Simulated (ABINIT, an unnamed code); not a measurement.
# How the form of the self-energy moves the gap of NaHO (Cmcm)

Aim: compare treatments of exchange, screening and correlation for the gap of NaHO (Cmcm).

Method: LDA and many-body steps on it, plane waves, in ABINIT 10.8.3.

## (1) The structure

The structure is orthorhombic, space group Cmcm (No. 63). The conventional cell has a = 3.369 Å, b = 10.903 Å, c = 3.353 Å, α = 90.00°, β = 90.00°, γ = 90.00°. Nearest to Na lie 5 O at 2.28 to 2.40 Å. Nearest to H lie 1 O at 0.97 Å. Nearest to O lie 1 H at 0.97 Å and 5 Na at 2.28 to 2.40 Å. Farther neighbours and most contacts between anions are not listed.

The cell and positions are those that the Materials Project relaxed with its own functionals (PBE, PBE+U or r2SCAN), kept fixed.

## (2) Empty states on the mesh, 4×4×4 mesh, 207 bands

This step: ABINIT 10.8.3; DFT, LDA, plane waves, norm-conserving pseudopotentials.

The sums over transitions need many empty states on a uniform mesh; this step solves for them.

Input file run.abi:

```
acell 3*1.0 Angstrom
rprim 
  1.684293693600 -5.451258420600 0.000000000000
  1.684293693600 5.451258420600 0.000000000000
  0.000000000000 0.000000000000 3.353144600000
ntypat 3
znucl 11 1 8
natom 6
typat 1 1 2 2 3 3
xred 
  0.339311000000 0.660689000000 0.250000000000
  0.660689000000 0.339311000000 0.750000000000
  0.041956340000 0.958043660000 0.250000000000
  0.958043660000 0.041956340000 0.750000000000
  0.869525650000 0.130474350000 0.750000000000
  0.130474350000 0.869525650000 0.250000000000
pp_dirpath "pseudos"
pseudos "Na.upf, H.upf, O.upf"
ecut 38
ngkpt 4 4 4
nshiftk 1
shiftk 0 0 0
kptopt 1
chksymbreak 0
irdden 1
istwfk *1
nband 207
prtvol 0
optdriver 6
gwr_task "HDIAGO"
paral_kgb 0
occopt 1
indata_prefix "in"
outdata_prefix "out"
tmpdata_prefix "tmp"
```

The run is started by

```bash
OMP_NUM_THREADS=1 mpirun -n 8 abinit run.abi > log
```

Output:

```text
.Version 10.8.3 of ABINIT. v10.8.2 released Aug 2026.

 Symmetries : space group Cm c m (# 63); Bravais oC (1-face-center ortho.)
[... echo of the input left out ...]
== DATASET  1 ==================================================================
-   mpi_nproc: 8, omp_nthreads: 1 (-1 if OMP is not activated)

--- !DatasetInfo
iteration_state: {dtset: 1, }
dimensions: {natom: 6, nkpt: 21, mband: 207, nsppol: 1, nspinor: 1, nspden: 1, mpw: 4672, }
cutoff_energies: {ecut:  38.0, pawecutdg:  -1.0, }
[...]
Direct band gap semiconductor
 Fundamental gap:     2.901 (eV)
   VBM:    -0.368 (eV) at k: [ 0.0000E+00,  0.0000E+00,  0.0000E+00]
   CBM:     2.532 (eV) at k: [ 0.0000E+00,  0.0000E+00,  0.0000E+00]
 Direct gap:         2.901 (eV) at k: [ 0.0000E+00,  0.0000E+00,  0.0000E+00]

== END DATASET(S) ==============================================================
================================================================================

 -outvars: echo values of variables after computation  --------
           etotal      0.0000000000E+00
            nband         207
             nkpt          21
          spgroup          63
 [... the other variables as echoed above ...]

 Calculation completed.
```

Run time: 85 s. Hardware: 8 MPI ranks of AMD EPYC 9R45, shared host; peak memory 9.8 GiB; 11 min of CPU time.

This step gave:

| Quantity | Value |
| --- | --- |
| gap | 2.901 eV |
| k of the valence top | 0, 0, 0 |
| k of the conduction bottom | 0, 0, 0 |
| least direct gap | 2.901 eV |
| k points computed | 21 |
| lowest point of the top converged band, above the valence top | 111.7697 eV |

On this mesh the gap is 2.901 eV.

The density comes from a self-consistent run that is not shown.

## (3) Screening, 4×4×4 mesh, 90 bands, screening to 141.5 eV

The RPA dielectric matrix is built and inverted for each q.

This step: RPA screening on LDA, plane waves, norm-conserving pseudopotentials.

Edit run.abi of step 2 so:

```diff
@@ -24,10 +24,11 @@
 chksymbreak 0
-irdden 1
 istwfk *1
-nband 207
-prtvol 0
-optdriver 6
-gwr_task "HDIAGO"
-paral_kgb 0
 occopt 1
+irdwfk 1
+optdriver 3
+nband 90
+ecuteps 5.2
+inclvkb 2
+awtr 1
+symchi 1
 indata_prefix "in"
@@ -35 +36,2 @@
 tmpdata_prefix "tmp"
+fftgw 31
```

Output:

```text
.Version 10.8.3 of ABINIT. v10.8.2 released Aug 2026.

 Symmetries : space group Cm c m (# 63); Bravais oC (1-face-center ortho.)
[... echo of the input left out ...]
== DATASET  1 ==================================================================
-   mpi_nproc: 8, omp_nthreads: 1 (-1 if OMP is not activated)

--- !DatasetInfo
iteration_state: {dtset: 1, }
dimensions: {natom: 6, nkpt: 21, mband: 90, nsppol: 1, nspinor: 1, nspden: 1, mpw: 4672, }
cutoff_energies: {ecut:  38.0, pawecutdg:  -1.0, }
electrons: {nelect:   3.20000000E+01, charge:   0.00000000E+00, occopt:   1.00000000E+00, tsmear:   1.00000000E-02, }

 SCREENING: Calculation of the susceptibility and dielectric matrices

 Based on a program developped by R.W. Godby, V. Olevano, G. Onida, and L. Reining.
 Incorporated in ABINIT by V. Olevano, G.-M. Rignanese, and M. Torrent.
.Using double precision arithmetic ; gwpc =  8

[... cell and pseudopotentials left out ...]
--------------------------------------------------------------------------------

 ==== K-mesh for the wavefunctions ====
 Number of points in the irreducible wedge :    21
[... list of points left out ...]
 Together with  8 symmetry operations and time-reversal symmetry
 yields    64 points in the full Brillouin Zone.

 ==== Q-mesh for the screening function ====
 Number of points in the irreducible wedge :    21
[... list of points left out ...]
 Together with  8 symmetry operations and time-reversal symmetry
 yields    64 points in the full Brillouin Zone.

 setmesh: FFT mesh size selected  =    36x   36x   36
          total number of points  =        46656

 vcoul_init : cutoff-mode = AUXILIARY_FUNCTION
 q-points for optical limit:   1
     1)      0.000010    0.000020    0.000030

- screening: taking advantage of time-reversal symmetry
- Maximum band index for partially occupied states nbvw = 16
- Remaining bands to be divided among processors   nbcw = 74
- Number of bands treated by each node ~9

 Number of electrons calculated from density =   32.0000; Expected =   32.0000
 average of density, n =  0.077012
 r_s =    1.4581
 omega_plasma =   26.7691 [eV]

 calculating chi0 at frequencies [eV] :
  1    0.000000E+00    0.000000E+00
  2    0.000000E+00    2.676911E+01

--------------------------------------------------------------------------------
  q-point number  1        q = ( 0.000000, 0.000000, 0.000000) [r.l.u.]
--------------------------------------------------------------------------------
[... chi0 elements left out ...]
 For q-point:  0.000010 0.000020 0.000030
  dielectric constant =   2.4495
  dielectric constant without local fields =   2.6193

  Average fulfillment of the sum rule on Im[epsilon] for q-point    1 :     47.31  [%]
[... wings left out ...]
  q-point number  2        q = ( 0.250000, 0.000000, 0.000000) [r.l.u.]
--------------------------------------------------------------------------------
[... chi0 elements left out ...]
  Average fulfillment of the sum rule on Im[epsilon] for q-point    2 :     55.35  [%]

 [... 19 further q-points ...]
```

It took 44 s on 8 MPI ranks; peak memory 4.1 GiB; 5.8 min of CPU time.

This step gave:

```
ε∞ with local fields, on this mesh, along the program's q direction : 2.450
the same without local fields                                       : 2.619
plasma frequency                                                    : 26.77 eV
plane waves in the screening matrix                                 : 243
```

Local fields lower ε∞ by 6 %. On a Γ-centred mesh this coarse the value itself is usually too large, while a short band sum pulls it down.

## (4) G0W0, Godby-Needs plasmon pole

The self-energy is evaluated for the states that the input lists, and the levels follow from it, in one-shot runs by the linearised quasiparticle equation.

This step: G0W0 on LDA, plane waves, norm-conserving pseudopotentials.

Edit run.abi of step 3 so:

```diff
@@ -27,8 +27,15 @@
 irdwfk 1
-optdriver 3
+optdriver 4
 nband 90
+gwcalctyp 0
+ecutsigx 38
+symsigma 1
+nkptgw 1
+kptgw 
+  0.0000000000 0.0000000000 0.0000000000
+bdgw 
+  15 18
 ecuteps 5.2
-inclvkb 2
-awtr 1
-symchi 1
+irdscr 1
+ppmodel 1
 indata_prefix "in"
```

Output:

```text
.Version 10.8.3 of ABINIT. v10.8.2 released Aug 2026.

 Symmetries : space group Cm c m (# 63); Bravais oC (1-face-center ortho.)
[... echo of the input left out ...]
== DATASET  1 ==================================================================
-   mpi_nproc: 8, omp_nthreads: 1 (-1 if OMP is not activated)

--- !DatasetInfo
iteration_state: {dtset: 1, }
dimensions: {natom: 6, nkpt: 21, mband: 90, nsppol: 1, nspinor: 1, nspden: 1, mpw: 4672, }
cutoff_energies: {ecut:  38.0, pawecutdg:  -1.0, }
electrons: {nelect:   3.20000000E+01, charge:   0.00000000E+00, occopt:   1.00000000E+00, tsmear:   1.00000000E-02, }

 SIGMA: Calculation of the GW corrections

 Based on a program developped by R.W. Godby, V. Olevano, G. Onida, and L. Reining.
 Incorporated in ABINIT by V. Olevano, G.-M. Rignanese, and M. Torrent.
.Using double precision arithmetic ; gwpc =  8

[... cell and pseudopotentials left out ...]
--------------------------------------------------------------------------------

 ==== K-mesh for the wavefunctions ====
 Number of points in the irreducible wedge :    21
[... list of points left out ...]
 Together with  8 symmetry operations and time-reversal symmetry
 yields    64 points in the full Brillouin Zone.

 ==== Q-mesh for screening function ====
 Number of points in the irreducible wedge :    21
[... list of points left out ...]
 Together with  8 symmetry operations and time-reversal symmetry
 yields    64 points in the full Brillouin Zone.

 vcoul_init : cutoff-mode = AUXILIARY_FUNCTION
 q-points for optical limit:   1
     1)      0.000010    0.000020    0.000030
 setmesh: FFT mesh size selected  =    36x   36x   36
          total number of points  =        46656

 Number of electrons calculated from density =   32.0000; Expected =   32.0000
 average of density, n =  0.077012
 r_s =    1.4581
 omega_plasma =   26.7691 [eV]

 === KS Band Gaps ===
  >>>> For spin  1
   Minimum direct gap =   2.9007 [eV], located at k-point      :   0.0000  0.0000  0.0000
   Fundamental gap    =   2.9007 [eV], Top of valence bands at :   0.0000  0.0000  0.0000
                                       Bottom of conduction at :   0.0000  0.0000  0.0000
 SIGMA fundamental parameters:
 PLASMON POLE MODEL  1
 number of plane-waves for SigmaX                 4649
 number of plane-waves for SigmaC and W            243
 number of plane-waves for wavefunctions          4649
 number of bands                                    90
 number of independent spin polarizations            1
 number of spinorial components                      1
 number of k-points in IBZ                          21
 number of q-points in IBZ                          21
 number of symmetry operations                       8
 number of k-points in BZ                           64
 number of q-points in BZ                           64
 number of frequencies for dSigma/dE                 9
 frequency step for dSigma/dE [eV]                0.25
 number of omega for Sigma on real axis              0
 max omega for Sigma on real axis  [eV]           0.00
 zcut for avoiding poles [eV]                     0.10

 EPSILON^-1 parameters (SCR file):
 dimension of the eps^-1 matrix on file            243
 dimension of the eps^-1 matrix used               243
 number of plane-waves for wavefunctions          4649
 number of bands                                    90
 number of q-points in IBZ                          21
 number of frequencies                               2
 number of real frequencies                          1
 number of imag frequencies                          1

 matrix elements of self-energy operator (all in [eV])

 Perturbative Calculation

--- !SelfEnergy_ee
iteration_state: {dtset: 1, }
kpoint     : [   0.000,    0.000,    0.000, ]
spin       : 1
KS_gap     :    2.901
QP_gap     :    5.848
Delta_QP_KS:    2.947
data: !SigmaeeData |
     Band     E0 <VxcDFT>   SigX SigC(E0)      Z dSigC/dE  Sig(E)    E-E0       E
       15  -0.572 -18.965 -25.232   4.320   0.789  -0.267 -20.502  -1.537  -2.109
       16  -0.368 -19.236 -25.341   4.272   0.789  -0.267 -20.683  -1.447  -1.815
       17   2.532 -10.210  -5.699  -2.775   0.864  -0.157  -8.710   1.500   4.032
       18   8.191  -9.728  -4.407  -3.199   0.868  -0.152  -7.885   1.842  10.034

== END DATASET(S) ==============================================================
================================================================================

 -outvars: echo values of variables after computation  --------
           etotal      0.0000000000E+00
            nband          90
             nkpt          21
          spgroup          63
 [... the other variables as echoed above ...]

 Calculation completed.
```

The job ended after 4.2 s (8 MPI ranks; peak memory 2.2 GiB; 32 s of CPU time).

This step gave:

* G0W0 gap on the points computed: 5.847 eV
* starting gap on the mesh: 2.901 eV
* k of the valence top: 0, 0, 0
* k of the conduction bottom: 0, 0, 0
* Z at the valence top: 0.789
* Z at the conduction bottom: 0.864
* least direct G0W0 gap on the computed points: 5.847 eV

The gap on the mesh goes from 2.90 eV to 5.85 eV, a correction of +2.95 eV.

## (5) G0W0, Hybertsen-Louie plasmon pole

Edit run.abi of step 4 so:

```diff
@@ -39,3 +39,3 @@
 irdscr 1
-ppmodel 1
+ppmodel 2
 indata_prefix "in"
```

Output:

```text
.Version 10.8.3 of ABINIT. v10.8.2 released Aug 2026.

 Symmetries : space group Cm c m (# 63); Bravais oC (1-face-center ortho.)
[... echo of the input left out ...]
== DATASET  1 ==================================================================
-   mpi_nproc: 8, omp_nthreads: 1 (-1 if OMP is not activated)

--- !DatasetInfo
iteration_state: {dtset: 1, }
dimensions: {natom: 6, nkpt: 21, mband: 90, nsppol: 1, nspinor: 1, nspden: 1, mpw: 4672, }
cutoff_energies: {ecut:  38.0, pawecutdg:  -1.0, }
electrons: {nelect:   3.20000000E+01, charge:   0.00000000E+00, occopt:   1.00000000E+00, tsmear:   1.00000000E-02, }

 SIGMA: Calculation of the GW corrections

 Based on a program developped by R.W. Godby, V. Olevano, G. Onida, and L. Reining.
 Incorporated in ABINIT by V. Olevano, G.-M. Rignanese, and M. Torrent.
.Using double precision arithmetic ; gwpc =  8

[... cell and pseudopotentials left out ...]
--------------------------------------------------------------------------------

 ==== K-mesh for the wavefunctions ====
 Number of points in the irreducible wedge :    21
[... list of points left out ...]
 Together with  8 symmetry operations and time-reversal symmetry
 yields    64 points in the full Brillouin Zone.

 ==== Q-mesh for screening function ====
 Number of points in the irreducible wedge :    21
[... list of points left out ...]
 Together with  8 symmetry operations and time-reversal symmetry
 yields    64 points in the full Brillouin Zone.

 vcoul_init : cutoff-mode = AUXILIARY_FUNCTION
 q-points for optical limit:   1
     1)      0.000010    0.000020    0.000030
 setmesh: FFT mesh size selected  =    36x   36x   36
          total number of points  =        46656

 Number of electrons calculated from density =   32.0000; Expected =   32.0000
[...]
number of k-points in IBZ                          21
 number of q-points in IBZ                          21
 number of symmetry operations                       8
 number of k-points in BZ                           64
 number of q-points in BZ                           64
 number of frequencies for dSigma/dE                 9
 frequency step for dSigma/dE [eV]                0.25
 number of omega for Sigma on real axis              0
 max omega for Sigma on real axis  [eV]           0.00
 zcut for avoiding poles [eV]                     0.10

 EPSILON^-1 parameters (SCR file):
 dimension of the eps^-1 matrix on file            243
 dimension of the eps^-1 matrix used               243
 number of plane-waves for wavefunctions          4649
 number of bands                                    90
 number of q-points in IBZ                          21
 number of frequencies                               2
 number of real frequencies                          1
 number of imag frequencies                          1

 matrix elements of self-energy operator (all in [eV])

 Perturbative Calculation

--- !SelfEnergy_ee
iteration_state: {dtset: 1, }
kpoint     : [   0.000,    0.000,    0.000, ]
spin       : 1
KS_gap     :    2.901
QP_gap     :    6.266
Delta_QP_KS:    3.365
data: !SigmaeeData |
     Band     E0 <VxcDFT>   SigX SigC(E0)      Z dSigC/dE  Sig(E)    E-E0       E
       15  -0.572 -18.965 -25.232   3.643   0.859  -0.164 -21.219  -2.254  -2.826
       16  -0.368 -19.236 -25.341   3.621   0.855  -0.170 -21.359  -2.123  -2.492
       17   2.532 -10.210  -5.699  -3.148   0.911  -0.098  -8.968   1.242   3.774
       18   8.191  -9.728  -4.407  -3.663   0.906  -0.103  -8.225   1.503   9.694

== END DATASET(S) ==============================================================
================================================================================

 -outvars: echo values of variables after computation  --------
           etotal      0.0000000000E+00
            nband          90
             nkpt          21
          spgroup          63
 [... the other variables as echoed above ...]

 Calculation completed.
```

Wall time 4.3 s (8 MPI ranks); peak memory 2.1 GiB; 32 s of CPU time.

Numbers from this step:

| Item | Value |
| --- | --- |
| G0W0 gap on the points computed | 6.266 eV |
| starting gap on the mesh | 2.901 eV |
| k of the valence top | 0, 0, 0 |
| k of the conduction bottom | 0, 0, 0 |
| Z at the valence top | 0.855 |
| Z at the conduction bottom | 0.911 |
| least direct G0W0 gap on the computed points | 6.266 eV |

Against G0W0 in ABINIT (4×4×4 mesh, 90 bands, screening to 141.5 eV, Godby-Needs plasmon pole), the gap moves by +0.419 eV.

## (6) G0W0, Engel-Farid plasmon pole

Edit run.abi of step 5 so:

```diff
@@ -39,3 +39,3 @@
 irdscr 1
-ppmodel 2
+ppmodel 4
 indata_prefix "in"
```

Output:

```text
.Version 10.8.3 of ABINIT. v10.8.2 released Aug 2026.

 Symmetries : space group Cm c m (# 63); Bravais oC (1-face-center ortho.)
[... echo of the input left out ...]
== DATASET  1 ==================================================================
-   mpi_nproc: 8, omp_nthreads: 1 (-1 if OMP is not activated)

--- !DatasetInfo
iteration_state: {dtset: 1, }
dimensions: {natom: 6, nkpt: 21, mband: 90, nsppol: 1, nspinor: 1, nspden: 1, mpw: 4672, }
cutoff_energies: {ecut:  38.0, pawecutdg:  -1.0, }
[...]
16  -0.368 -19.236 -25.341   4.184   0.806  -0.241 -20.784  -1.548  -1.916
       17   2.532 -10.210  -5.699  -2.860   0.876  -0.142  -8.764   1.446   3.978
       18   8.191  -9.728  -4.407  -3.269   0.879  -0.138  -7.925   1.803   9.995

== END DATASET(S) ==============================================================
================================================================================

 -outvars: echo values of variables after computation  --------
           etotal      0.0000000000E+00
            nband          90
             nkpt          21
          spgroup          63
 [... the other variables as echoed above ...]

 Calculation completed.
```

It took 3.8 s on 8 MPI ranks; peak memory 1.8 GiB.

Numbers from this step:

```
G0W0 gap on the points computed              : 5.894 eV
starting gap on the mesh                     : 2.901 eV
k of the valence top                         : 0, 0, 0
k of the conduction bottom                   : 0, 0, 0
least direct G0W0 gap on the computed points : 5.894 eV
```

Against G0W0 in ABINIT (4×4×4 mesh, 90 bands, screening to 141.5 eV, Godby-Needs plasmon pole), the gap moves by +0.047 eV.

(Part 1 of 2 ends here.)

[Paths, hosts, dates, memory and timing lines, banners, echoed tables and standing remarks are left out of the program output.]

[Logs are printed without paths, hosts, clocks, repeated set-up lines and the standing remarks that a program may print on its own settings, such as how far it seeks lower states.]

[Runs of the session that timed out or met a known fault of the program may be left out.]

[Hosts, paths, dates, database ids (printed as entryN), source tags and the programs' standing remarks are cut or masked in the printed files.]

[G0W0 gaps are taken among the corrected bands and points alone; a level outside them can change the order at an edge.]

[Where the unnamed code stands beside ABINIT at settings called matched, ABINIT's density can come from a denser mesh and the files from another edition; pairs whose starting gaps differed by over 0.03 eV were left out, so agreement reads better than it is.]
